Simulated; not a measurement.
# The gap of VAg3O4 (C2/c): a ladder of methods and an error budget, part 2 of 2

The study climbs from cheap functionals to G0W0 on VAg3O4 (C2/c) and then asks what each convergence step is worth.

Density functionals, hybrids, G0W0, plane waves, PAW. Known limits of the many-body steps: not at the basis limit; no spin polarisation; d shell near the gap, gap tends to lie low; d states lean on the start; no spin-orbit coupling; coarse k mesh.

So far. Step 11 (G0W0@HSE06, 4×4×2 mesh, 452 empty bands, screening to …): Against the run with 4×4×2 mesh, 452 empty bands, screening to 90 eV on LDA, the gap moves by +0.63 eV, while the start moved by +1.23 eV. Step 12 (G0W0@LDA, 4×4×2 mesh, 452 empty bands, screening to 90 …): Against the run with 4×4×2 mesh, 452 empty bands, screening to 90 eV, the gap moves by −0.005 eV.

In doubt: the elements are of a kind flagged for part-filled d or f shells, though by formal charges that shell is empty here, so the flag may not apply; masses and optical values from hybrid runs of this build are listed as unsure (steps 11, 14), which bears on the screening that GW takes from such a start.

## Step 13: G0W0@LDA, 4×4×2 mesh, 452 empty bands, screening to 90 eV, hard PAW files

Other atomic data (hard PAW) test the pseudisation: the cutoff goes from 420 to 930 eV, with the same valence electrons.

input.yaml

```yaml
crystal:
  lattice:
    - [5.08835, -2.48935, 0.0]
    - [5.08835, 2.48935, 0.0]
    - [-4.4278563185, 0.0, 9.2053392351]
  atoms:
    - { symbol: V, position: [0.53616, 0.46384, 0.25] }
    - { symbol: V, position: [0.46384, 0.53616, 0.75] }
    - { symbol: Ag, position: [0.21932, 0.30098, 0.40231] }
    - { symbol: Ag, position: [0.69902, 0.78068, 0.09769] }
    - { symbol: Ag, position: [0.78068, 0.69902, 0.59769] }
    - { symbol: Ag, position: [0.30098, 0.21932, 0.90231] }
    - { symbol: Ag, position: [0.0, 0.0, 0.0] }
    - { symbol: Ag, position: [0.0, 0.0, 0.5] }
    - { symbol: O, position: [0.85462, 0.38242, 0.21073] }
    - { symbol: O, position: [0.61758, 0.14538, 0.28927] }
    - { symbol: O, position: [0.14538, 0.61758, 0.78927] }
    - { symbol: O, position: [0.38242, 0.85462, 0.71073] }
    - { symbol: O, position: [0.24073, 0.57213, 0.1027] }
    - { symbol: O, position: [0.42787, 0.75927, 0.3973] }
    - { symbol: O, position: [0.75927, 0.42787, 0.8973] }
    - { symbol: O, position: [0.57213, 0.24073, 0.6027] }
kpoints:
  mp_grid: { grid: [4, 4, 2] }
hamiltonian:
  xc: lda
  pseudopotentials: { kind: paw, source: dft }
scf:
  occupations: { method: fixed }
gw:
  n_empty_bands: 452
  ecut_chi: 90
  qp_bands: [v4, c4]
  qp_kpoints: band_edges
  screening: { model: contour_deformation }
```

Started as:

```
$ dft run input.yaml --threads 24 --pin off --max-ram 82944MiB --backend cuda --events-out ev --progress --plain --runs-dir out --devices 1 --max-vram 78GiB
```

Elapsed: 52 s, on 1 × NVIDIA GB200 (shared by 2 runs) with 24 threads of Arm Neoverse V2, shared host; peak memory 4.9 GiB.

Numbers from this step:

```
bands summed                                 : 546
RPA ε∞ on this mesh (eigenvalues)            : 6.295, 6.310, 7.236
plane waves in the screening matrix          : 451
G0W0 gap on the mesh                         : 1.633 eV
k of the valence top                         : 0.25, -0.25, 0
k of the conduction bottom                   : 0, 0, 0
starting gap on the mesh                     : 0.8606 eV
least direct G0W0 gap on the computed points : 2.190 eV
```

Against the run with 4×4×2 mesh, 452 empty bands, screening to 90 eV, the gap moves by +0.008 eV.

## Step 14: G0W0@PBE0, 4×4×2 mesh, 452 empty bands, screening to 90 eV

This step: G0W0 on PBE0, plane waves, PAW.

Changes to input.yaml since step 13:

```diff
@@ -25,4 +25,3 @@
 hamiltonian:
-  xc: lda
-  pseudopotentials: { kind: paw, source: dft }
+  xc: pbe0
 scf:
```

The job ended after 67 s (1 × NVIDIA GB200 (shared by 2 runs) with 24 threads; peak memory 3.6 GiB; 4 min of CPU time).

This step gave:

```
bands summed                                 : 546
RPA ε∞ on this mesh (eigenvalues)            : 3.833, 3.866, 4.160
plane waves in the screening matrix          : 451
G0W0 gap on the mesh                         : 2.462 eV
k of the valence top                         : 0.25, -0.25, 0
k of the conduction bottom                   : 0, 0, 0
starting gap on the mesh                     : 2.818 eV
least direct G0W0 gap on the computed points : 3.031 eV
```

Against the run with 4×4×2 mesh, 452 empty bands, screening to 90 eV on HSE06, the gap moves by +0.21 eV, while the start moved by +0.73 eV.

## Step 15: The ladder

Times are wall times on 1 × NVIDIA GB200 (shared by 2 runs) with 24 threads of Arm Neoverse V2, shared host, good to a factor of about two. G0W0 rows are gaps on the mesh, lowered by the amount that the mesh misses the start's edges, a rough step that assumes the same correction there.

```csv
level,gap (eV),least direct gap (eV),time
LDA,0.81,1.08,2.9 s
LDA+SOC,0.81,1.06,6.7 s
HSE06,2.07,2.47,19 s
PBE0,2.80,3.20,20 s
G0W0@LDA (159 empty bands),1.56,-,10 s
G0W0@LDA (452 empty bands),1.58,-,20 s
G0W0@LDA (972 empty bands),1.64,-,55 s
"G0W0@LDA (452 empty bands, 2×2×2)",1.58,-,5 s
G0W0@HSE06 (452 empty bands),2.23,-,64 s
"G0W0@LDA (452 empty bands, plasmon pole)",1.58,-,18 s
"G0W0@LDA (452 empty bands, hard PAW)",1.59,-,52 s
G0W0@PBE0 (452 empty bands),2.44,-,67 s
```

## Step 16: Adding up the best estimate

```csv
term,eV,running total (eV)
"G0W0 on the mesh, top rung",1.682,1.682
"to the limit, by a line in one over the bands through the two top rungs",+0.060,1.742
band edges off the mesh,−0.043,1.699
"spin-orbit change, from LDA",−0.009,1.690
```

Changes that are not added in, each against a run with equal bands and cutoff:

```csv
change,eV
start HSE06,+0.63
plasmon pole in place of full frequency,−0.005
hard PAW files,+0.01
start PBE0,+0.84
```

## Step 17: Results

| Property | Result |
| --- | --- |
| LDA gap | 0.81 eV, indirect |
| HSE06 | 2.07 eV |
| PBE0 | 2.80 eV |
| G0W0, top rung on the mesh | 1.68 eV |
| best estimate, G0W0@LDA with spin-orbit change | 1.69 eV |
| GW settings of the top rung | 4×4×2 mesh, 972 empty bands, screening to 150 eV |
| known limits | one-shot GW, static lattice; no spin polarisation; d shell near the gap, gap tends to lie low; d states lean on the start; coarse k mesh |

The best estimate for G0W0@LDA is 1.69 eV, indirect by LDA+SOC, against 0.81 eV at the start (both with spin-orbit coupling). The pair of rungs below gives a limit −0.10 eV away. The term for edges off the mesh assumes that the correction there equals that on the mesh, which is rough. Of the changes left open the largest, +0.84 eV, comes from starting at PBE0. Among the functionals HSE06 comes nearest: +0.37 eV from the estimate without its spin-orbit term (1.70 eV). That ranking leans on the start chosen for G0W0. The RPA ε∞ on the GW mesh averages 6.6 against 6.7 from perturbation theory, which takes a denser mesh of its own and holds the xc response as well. All runs took 6 min, 81 % of it in G0W0. The 4×4×2 mesh is coarse for this cell (its supercell is 20 Å along the shortest edge). The RPA ε∞ on it, from the LDA start, is 6.25, 6.27 and 7.20; such meshes misread the long-range screening, most where the gap is narrow. The runs have no spin polarisation. For a closed low-spin shell that is the natural state; where a d or f shell is open it is a constraint, and the gap is then not the crystal's own. A d shell, filled or nearly so, lies near the gap. One-shot GW converges very slowly in bands there, not always from below, and on a semilocal start the gap tends to come out low; starts rich in exact exchange can overshoot instead. With d states at the gap, one-shot GW leans hard on its start.

[Paths, hosts, dates, memory and timing lines, banners, echoed tables and standing remarks are left out of the program output.]

[Logs are printed without paths, hosts, clocks, repeated set-up lines and the standing remarks that a program may print on its own settings, such as how far it seeks lower states.]

[Runs of the session that timed out or met a known fault of the program may be left out.]

[Cells called generated may have been cut or substituted from an entry of the Crystallography Open Database or the Materials Project.]

[Hosts, paths, dates, database ids (printed as entryN), source tags and the programs' standing remarks are cut or masked in the printed files.]
